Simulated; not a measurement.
# The substitutional impurity Zr_Sr in SrO (Fm-3m) at charge −1, part 2 of 2

One charge state (−1) of a substitutional impurity in SrO (Fm-3m), run in a cell of 54 host atoms with 1 Sr taken out and 1 Zr put in.

Plane-wave PAW DFT, r2SCAN; relaxation and single points of a defect supercell at fixed charge in a uniform background.

So far: The starting structure; Geometry, r2SCAN.

In doubt: warnings of the run leave room for a lower electronic state (step 2), so energies may not be the lowest and differences between runs may mislead.

### 2. Geometry, r2SCAN (continued)

Level of this step: plane-wave PAW DFT, r2SCAN; relaxation of all atoms of a defect supercell at fixed charge in a uniform background; PAW set soft_1.

The steps of the relaxation:

```
step  energy less that of the first step (eV)  largest force component (eV/Å)
   1                                   0.0000                          0.7367
   2                                   0.5877                          1.4630
   3                                  -0.6111                          0.2579
   4                                  -0.7189                          0.1388
   5                                  -0.7390                          0.1138
   6                                  -0.7484                          0.1582
   7                                  -0.7613                          0.0675
   8                                  -0.7706                          0.0588
   9                                  -0.3725                          1.4226
  10                                  -0.6811                          0.2962
  11                                  -0.7766                          0.0420
  12                                  -0.7753                          0.0830
  13                                  -0.7794                          0.0151
```

Relaxation steps 2, 9, 10, 12 were tried and not accepted.

The atoms that moved most (Å, from the sites as typed, ahead of the random displacement, the mean shift of all atoms taken out):

```
atom      dx      dy      dz  length
 O46   0.312   0.001  -0.009   0.312
 O34   0.000   0.312  -0.009   0.312
 O48   0.000  -0.311   0.009   0.312
 O36  -0.311   0.000   0.009   0.311
 O52   0.009   0.010  -0.289   0.289
 O30  -0.009  -0.009   0.288   0.288
Sr11  -0.023   0.003   0.020   0.031
Sr43   0.023  -0.003  -0.020   0.031
```

The largest force component ends at 0.0151 eV/Å, within the tolerance of 0.02 eV/Å. The energy fell by 0.78 eV, counted from the randomly displaced start.

Neighbours of Zr27 at the end:

```
atom  distance (Å)
 O46         2.268
 O34         2.268
 O36         2.269
 O48         2.269
 O52         2.291
 O30         2.292
Sr11         3.618
Sr23         3.618
Sr31         3.618
Sr43         3.618
Sr21         3.624
 Sr9         3.624
Sr33         3.625
Sr45         3.625
Sr29         3.625
Sr25         3.625
```

### 3. Levels and charges at this geometry

Defect states can disperse in a cell of this size, so the energy is taken again at a 2×2×2 shifted mesh, on the relaxed structure. This run also reports how far each state near the gap is spread, and the spin density at the nuclei.

The sampling is now a 2×2×2 shifted mesh.

qm1_M1.point/input.yaml

```yaml
crystal:
  checkpoint: "../qm1_M1.relax_smeared.run"
  host: checkpoint
total_charge: -1
basis:
  ecutwfc: 500
  xc_grid: 2
hamiltonian:
  xc: r2scan
  pseudopotentials: { kind: paw, paw: { folder: soft_1 } }
kpoints:
  mp_grid: { grid: [2, 2, 2], shift: [0.5, 0.5, 0.5] }
magnetization:
  spin_polarized: true
  initial_magnetization: 1
  spin_locking: { lock_magnetization: hard }
scf:
  occupations: { method: fermi_dirac, width: 0.01 }
  max_iter: 80
output:
  forces: true
  eigenvalues: true
  charged_corrections:
    epsilon: 3.86
    static_epsilon: 21.43
    defect_position: [0.5, 0.5, 0.5]
  eigenstates: { localisation: true }
  populations: true
  efg: {}
checkpoint:
  read: "../qm1_M1.relax_smeared.run"
  write: "../qm1_M1.point.run"
  compress: false
  write_wavefunctions: false
  write_every: 100000
```

Started as:

```sh
$ dft run input.yaml --threads 4 --pin off --max-ram 15073MiB --backend cpu --events-out ev --progress --plain --runs-dir out
```

Numbers of over 12 decimals in the logs are rounded to 6 here.

Output:

```text
[...]
crystal.checkpoint: the structure is that of <dir>, a `relax` run, at its step 13: its result, under r2scan at a charge of -1 e; 54 atoms read, 0 with a starting moment; crystal.structure_sha256 for this input is
Sr, Zr: output.efg is read without spin–orbit coupling, which moves field gradients at and beside such atoms by some per cent and up to a factor of two; PAW files take it under magnetization.noncollinear and magnetization.spin_orbit
[...]
Crystal: 54 atoms, lattice volume = 927.516 Å³
Basis set: ecut = 500 eV, 23505 PW (Γ), exchange–correlation on 160×160×160 points (8 copies of the dense FFT grid, shifted against one another)
Bands: 272, of which v1, the nominal top of the filled ones, is band 218 counted from 1 (217 counted from 0)
Symmetry: 1 space group operations
[...]
k-points: 4 of 8 (time reversal used)
[...]
Stability of the state it starts from, as read at its close in the collinear treatment: not read, because the mixer in use, unlike msr1, does not test its closes by its own steps (another_mixer); its run was given moments
Starting moments: Σ|m| = 1 μB on 54 of 54 sites; this step starts from the density that it was given
[...]
SCF iter  27: F=-112057.230519 eV  HF=-112057.230519 eV  |F-HF|=2.71e-9  |Δ(HF+E_count)|=   7.14e-9  Δρ=6.14e-7 (↑6.14e-7 ↓5.93e-7)  dr2=8.75e-9  dr2_τ=1.34e-10  dr2_m=1.20e-10  M=1.000 μB ∫|m|=1.075 μB  ethr=4.19e-12  ⟨swp⟩=4.1  Hψ=6042  notcnv=0
SCF 1 converged in 27 iterations: F = -112057.230519 eV  dr2 = 8.75e-9
[...]
SCF iter   4: F=—  HF=-112057.230493 eV  |F-HF|=—  |Δ(HF+E_count)|=   2.07e-4  Δρ=2.22e-5 (↑2.22e-5 ↓1.87e-5)  dr2=1.43e-5  dr2_τ=3.95e-7  dr2_m=1.12e-6  M=1.000 μB ∫|m|=1.074 μB  ethr=2.30e-7  ⟨swp⟩=1.0  Hψ=6184  notcnv=0
an SCF along what the orbitals of the run's state read of its open shells (or to have them read: on a GPU, or by another smearing), with the run's symmetry operations kept, reached no lower state that the run goes on to. This is no proof of a minimum
at 6 of the mixer's solves, the last at iteration 13, it left a direction of its history that read negative out of its fit and stepped the other way along it
this state was not tested for a lower state beside it, because the mixer in use, unlike msr1, does not test its closes by its own steps (another_mixer; see scf.mixing.algorithm and scf.lower_state_search)
SCF converged after 27 iterations
Magnetization: 1.0000 μB (218.0000 up, 217.0000 down)
Absolute magnetization: 1.0759 μB (∫|ρ↑−ρ↓|, with the PAW one-centre terms)
[...]
Per-site moments (μB) at R_I (Å): [(0.00138289, 1.062761), (-2.7795023996175043e-5, 1.058742), (0.00218101, 1.063877), [... 51 left out ...]
Free energy (F): -112057.230519 eV
[...]
Internal energy: -112057.228640 eV  (E = F + TS)
E sigma→0 (E₀):  -112057.229579 eV
Entropy (-TS):   -0.001879 eV (-0.035 meV/atom)
Fermi energy:    11.776055 (↑ 11.873039, ↓ 11.658610) eV
[...]
--- Forces (eV/Å), atoms counted from 1 ---
  atom   1  Sr     0.02315933     0.02805726     0.01032216
  atom   2  O     -0.00091428     0.00008232    -0.00144799
  [... 8 atoms left out ...]
  atom  11  Sr    -0.01129109    -0.04178897     0.02505620
  [... 9 atoms left out ...]
  atom  21  Sr     0.01879645    -0.02230948     0.03118527
  [... 1 atom left out ...]
  atom  23  Sr    -0.04776587     0.03760656    -0.06554292
  [... 3 atoms left out ...]
  atom  27  Zr     0.00046708     0.00172104     0.00196254
  [... 2 atoms left out ...]
  atom  30  O      0.06954488     0.02680601    -0.07267450
  [... 3 atoms left out ...]
  atom  34  O     -0.03046482     0.17075852     0.02589165
  [... 1 atom left out ...]
  atom  36  O      0.16360279     0.03232970    -0.06742048
  [... 9 atoms left out ...]
  atom  46  O     -0.16480816    -0.03346436     0.06840943
  [... 1 atom left out ...]
  atom  48  O      0.03011915    -0.17118635    -0.02596398
  [... 3 atoms left out ...]
  atom  52  O     -0.07004210    -0.02749639     0.07586471
  [... 2 atoms left out ...]
  max |Σ_I F_I| component: 7.40e-3 eV/Å
--- PAW observables at the nuclei: V_zz in 10²¹ V/m², potentials from the cell's mean, atoms counted from 1 ---
  [... 20 lines on atoms farther from the defect left out ...]
  atom  11  Sr V_zz =    +3.912846   η = 0.2269   by run symmetry: allowed
            electrostatic potential = -5511.273500 V   contact ρ = 414135.257276 e/Å³   contact ρ_s (e/Å³): all electrons +0.056215, valence +0.048722
  [... 18 lines on atoms farther from the defect left out ...]
  atom  21  Sr V_zz =    +3.678909   η = 0.4728   by run symmetry: allowed
[...]
atom  23  Sr V_zz =    +3.967214   η = 0.1787   by run symmetry: allowed
[...]
atom  27  Zr V_zz =    +2.808624   η = 0.6721   by run symmetry: allowed
[...]
atom  30  O  V_zz =    +2.508365   η = 0.2843   by run symmetry: allowed
[...]
atom  34  O  V_zz =    +2.175032   η = 0.0248   by run symmetry: allowed
[...]
atom  36  O  V_zz =    +2.311557   η = 0.3170   by run symmetry: allowed
[...]
atom  46  O  V_zz =    +2.310473   η = 0.3189   by run symmetry: allowed
[...]
atom  48  O  V_zz =    +2.177312   η = 0.0249   by run symmetry: allowed
[...]
atom  52  O  V_zz =    +2.506975   η = 0.2843   by run symmetry: allowed
[...]
--- Charged-cell corrections in eV (Makov–Payne, q = -1.000 e, ε = 3.860 of the electrons, 21.430 with the ions) ---
[...]
E_corr1          = +0.552417  (monopole, q²α_M/2εL)
  F Makov-Payne    = n/a  (the rows are of the electrons' constant alone; dft place-levels tells what screens the charge)
[...]
--- Band table (eV; the first three rows and the last of 8) ---
[...]
[... further k-points left out ...]
--- Löwdin populations: 54 sites ---
  site symbol       q [e]    m [muB]
     0     Sr      8.3324     0.0003
     1      O      7.3617    -0.0010
  [... 8 atoms left out ...]
    10     Sr      8.3308     0.0072
  [... 9 atoms left out ...]
    20     Sr      8.3298     0.0070
  [... 1 atom left out ...]
    22     Sr      8.3267     0.0018
  [... 3 atoms left out ...]
    26     Zr     10.9736     0.4983
  [... 2 atoms left out ...]
    29      O      7.2026     0.0028
  [... 3 atoms left out ...]
    33      O      7.1930    -0.0050
  [... 1 atom left out ...]
    35      O      7.1953     0.0040
  [... 9 atoms left out ...]
    45      O      7.1951     0.0041
  [... 1 atom left out ...]
    47      O      7.1932    -0.0050
  [... 3 atoms left out ...]
    51      O      7.2025     0.0028
  [... 2 atoms left out ...]
  spilling = 0.021773 (of n_electrons = 435.000000)
```

The job ended after 17 min (4 threads of Intel Xeon Platinum 8375C at 2.90GHz (Ice Lake), shared host; peak memory 8.1 GiB; 63 min of CPU time).

Under r2SCAN at a 2×2×2 shifted mesh the largest force component on this structure is 0.17 eV/Å, so it isn't at rest in these settings.

States next to the filling edge at the first k-point, on the run's own zero (eigenstates.tsv). The participation number counts the atoms that a state is spread over, of 54; bands count from 0.

```
spin  band  energy (eV)  occupation  participation  largest share on  share
down   211        7.373        1.00           18.7               O54   0.08
down   212        7.374        1.00           19.2               O18   0.08
down   213        7.383        1.00           15.1               O28   0.12
down   214        7.465        1.00           19.4               O54   0.08
down   215        7.470        1.00           18.7               O54   0.08
down   216       11.638        0.89           37.0              Zr27   0.09
down   217       11.679        0.11           41.3              Zr27   0.07
down   218       11.730        0.00           38.8              Zr27   0.08
down   219       12.201        0.00           47.7              Zr27   0.04
down   220       12.225        0.00           51.9              Sr17   0.03
down   221       12.230        0.00           43.7              Zr27   0.05
  up   213        7.380        1.00           14.9               O28   0.12
  up   214        7.464        1.00           19.2               O54   0.08
  up   215        7.469        1.00           18.7               O54   0.08
  up   216       11.496        1.00           17.6              Zr27   0.20
  up   217       11.575        1.00           28.4              Zr27   0.13
  up   218       11.623        1.00           25.9              Zr27   0.15
  up   219       12.126        0.00           32.6              Zr27   0.10
  up   220       12.166        0.00           44.7              Zr27   0.06
  up   221       12.185        0.00           43.8              Zr27   0.07
  up   222       12.189        0.00           49.0              Zr27   0.04
  up   223       12.481        0.00           27.1              Zr27   0.13
```

Valence electrons by atom (Löwdin), nearest atoms first, with the excess over far atoms of the same element, which can also hold differences between inequivalent host sites (the log counts sites from 0):

```
atom  distance from the centre (Å)  electrons  excess
Zr27                          0.01     10.974       -
 O46                          2.27      7.195  -0.176
 O34                          2.27      7.193  -0.178
 O48                          2.27      7.193  -0.178
 O36                          2.27      7.195  -0.175
 O30                          2.29      7.203  -0.168
 O52                          2.30      7.202  -0.168
Sr23                          3.61      8.327  -0.004
```

The largest moments in the atoms' spheres: Zr27 0.22, Sr21 0.01, Sr33 0.01, Sr11 0.01, Sr43 0.01, Sr17 0.01 μB.

Contact couplings A = (2/3) μ0 ge μB gN μN ρs / (2S h), for each element's most abundant magnetic isotope:

```
atom  isotope  distance from the centre (Å)  contact spin density (e/Å³)  A (MHz)
Zr27     91Zr                          0.01                        -1.20     74.2
Sr33     87Sr                          3.63                        0.109     -3.1
Sr21     87Sr                          3.62                        0.108     -3.1
Sr43     87Sr                          3.62                       0.0570     -1.6
Sr11     87Sr                          3.62                       0.0562     -1.6
Sr17     87Sr                          5.17                      -0.0448      1.3
Sr37     87Sr                          5.17                      -0.0447      1.3
 O34      17O                          2.27                      -0.0141      1.3
 O48      17O                          2.27                      -0.0141      1.3
Sr49     87Sr                          5.17                      -0.0419      1.2
```

From the caveats of place-levels on the r2SCAN run of this state at a 2×2×2 shifted mesh, each cut to its opening words:

- charge −1 (1 μB): it parts from the run at its places by a charge that spreads by about 1.7 Å along one vector (1.5 Å or more is wide), by the spins about the atoms, where the [...]
- charge −1 (1 μB): a band-filling correction moves a carrier to the host's band edge, which changes its energy by -0.493 eV
- charge −1 (1 μB): its alignment with the host at atomic sites is doubtful: the cell is too small to show whether the defect's potential has decayed: take a larger one
- charge −1 (1 μB): its moments are held at its close (magnetization.spin_locking), by a field of 0.074 eV a Bohr magneton, and its energy and levels are of the state that this [...]
- charge −1 (1 μB): flagged: stability check not made

### 4. Results

| Quantity | Value |
| --- | --- |
| charge | −1 |
| total moment | 1.00 μB, locked in the input |
| energy gained in the first finished relaxation of this state as set up | 0.78 eV, from the randomly displaced start |
| largest displacement from the ideal sites | 0.31 Å |
| neighbours of Zr27 | O 2.27, O 2.27, O 2.27, O 2.27, O 2.29, O 2.29 Å |
| move of Zr27 off its site | 0.00 Å |
| states at the filling edge | filled in part |

What this shows: At charge −1 the cell relaxes by 0.78 eV from its start (a figure that depends in part on that start) in its first finished relaxation; after the last one (r2SCAN) atoms stand up to 0.31 Å from the ideal sites. place-levels (r2SCAN) holds charge −1 at 1 μB, and puts (0/−1) at 3.82 eV (with band filling) (no change of the lowest state) above the valence top, with a gap of 3.80 eV. The energy fell by 0.779 eV from the randomly displaced start; against the sites as typed, O46 ends farthest off, by 0.31 Å, once the mean shift is taken out. Against a neutral run at the same places, place-levels reads the difference in charge as wide (1.66 Å where it is widest against the cell, wide from 1.55 Å); the carrier so read can be that of either run. Under r2SCAN at a 2×2×2 shifted mesh, some levels at the filling edge are filled in part, under a smearing of 0.01 eV. Under r2SCAN at a 2×2×2 shifted mesh, the place-levels run that reads this state adds a band-filling term of -0.49 eV, which it does where it finds carriers beyond a band edge of the host. Fixed occupations did not converge here, and a width of 0.01 eV did. What this leaves open: r2SCAN makes the gap too small and tends to spread out bound carriers; force components of up to 0.17 eV/Å remain in a run at the final settings.

[Logs are printed without paths, hosts, clocks, repeated set-up lines and the standing remarks that a program may print on its own settings, such as how far it seeks lower states.]

[Hosts, paths, dates, database ids (printed as entryN), source tags and the programs' standing remarks are cut or masked in the printed files.]

[A defect's name tells the site on which it was built; relaxed atoms can leave that site.]

[For some hosts the program warned that the k-mesh of the response run may be too coarse for force constants and the static dielectric constant; such warnings are not shown here.]
